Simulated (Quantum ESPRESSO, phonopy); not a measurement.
# AlAs: static energy against volume, fitted and tested on a withheld row

System: AlAs, 1 Al and 1 As in the cell, space group F-43m. From the study “AlAs (F-43m): a volume series of phonon spectra”.

Method: DFT LDA, scalar-relativistic, plane waves, GBRV ultrasoft pseudopotentials (Quantum ESPRESSO 7.5). Settings shared by all rows: cutoff 40 Ry. The supercell is 9.9 Å across at its narrowest and was not tested against a larger one: only its own wavevectors are exact, and acoustic branches between them, with the entropy at low temperature, can be off.

The table, with one value held back:

| volume (Å³/atom) | static energy (meV/atom) |
| --- | --- |
| 21.706 | 5.17 |
| 22.042 | 1.30 |
| 22.378 | 0.00 |
| 22.713 | 1.10 |
| 23.049 | ? |
| 23.496 | 11.93 |

Q: What static energy should the row at volume = 23.049 Å³/atom hold? Fit a suitable law to the other rows.

**Law.** Energy against volume follows the Birch–Murnaghan form, which is a polynomial in the Eulerian strain: second order (which fixes B′ at 4), a parabola in t = (V/22.713)^(−2/3) − 1. In symbols, E = c0 + c1 t + c2 t², with static energy in meV/atom.

**Fit.** Least squares on 5 rows gives c0 = 1.0913, c1 = -224.866 and c2 = 11652.6.

| volume (Å³/atom) | t | computed | fit | computed − fit |
| --- | --- | --- | --- | --- |
| 21.706 | 0.030694 | 5.17 | 5.167 | 0.003 |
| 22.042 | 0.020193 | 1.30 | 1.302 | -0.002 |
| 22.378 | 0.0099553 | 0.00 | 0.008 | -0.008 |
| 22.713 | 0 | 1.10 | 1.091 | 0.009 |
| 23.496 | -0.022342 | 11.93 | 11.932 | -0.002 |

The slope vanishes at t = 0.009649, so the minimum lies at V = 22.713 × (1 + t)^(−3/2) = 22.39 Å³/atom. There B = V d²E/dV² = (4/9)(1 + t)² (d²E/dt²) / V = 75.6 GPa.

**Prediction.** At volume = 23.049 Å³/atom, t = -0.0097422, so the law predicts 4.388 meV/atom. The computed value is 4.41 meV/atom, 0.022 above the prediction. The row lies between fitted rows, so this is an interpolation. The miss is 4.1 times the rms residual of the fit, 0.005.

Measured cost of this study's runs, whether or not they are used above (LDA, AlAs, cutoff 40 Ry), on shared hosts:

| program | run | atoms | k-mesh | supercell | hardware | runs | wall time |
| --- | --- | --- | --- | --- | --- | --- | --- |
| Quantum ESPRESSO's pw.x | SCF | 2 | 6×6×6 | – | 4 MPI ranks of Arm Neoverse V2 | 1 | 1.6 s |
| Quantum ESPRESSO's pw.x | cell relaxation | 2 | 8×8×8 | – | 4 MPI ranks of Arm Neoverse V2 | 1 | 7.9 s |
| Quantum ESPRESSO's pw.x | SCF | 2 | 8×8×8 | – | 4 MPI ranks of Arm Neoverse V2 | 6 | 2.3 to 2.7 s each |
| Quantum ESPRESSO's ph.x | phonons by linear response | 2 | 8×8×8 | – | 4 MPI ranks of Arm Neoverse V2 | 6 | 21 to 24 s each |
| Quantum ESPRESSO's pw.x | SCF | 54 in the unit cell | 2×2×2 | 3×3×3 | 2 MPI ranks of Arm Neoverse V2 | 7 | 20 to 24 min each |

Each time is that of one step. Some steps read the files of earlier runs, which need not all be listed here.

[Hosts, paths, dates, database ids (printed as entryN), source tags and the programs' standing remarks are cut or masked in the printed files.]

[A step with changed settings may run another functional than the one named; its input shows which.]
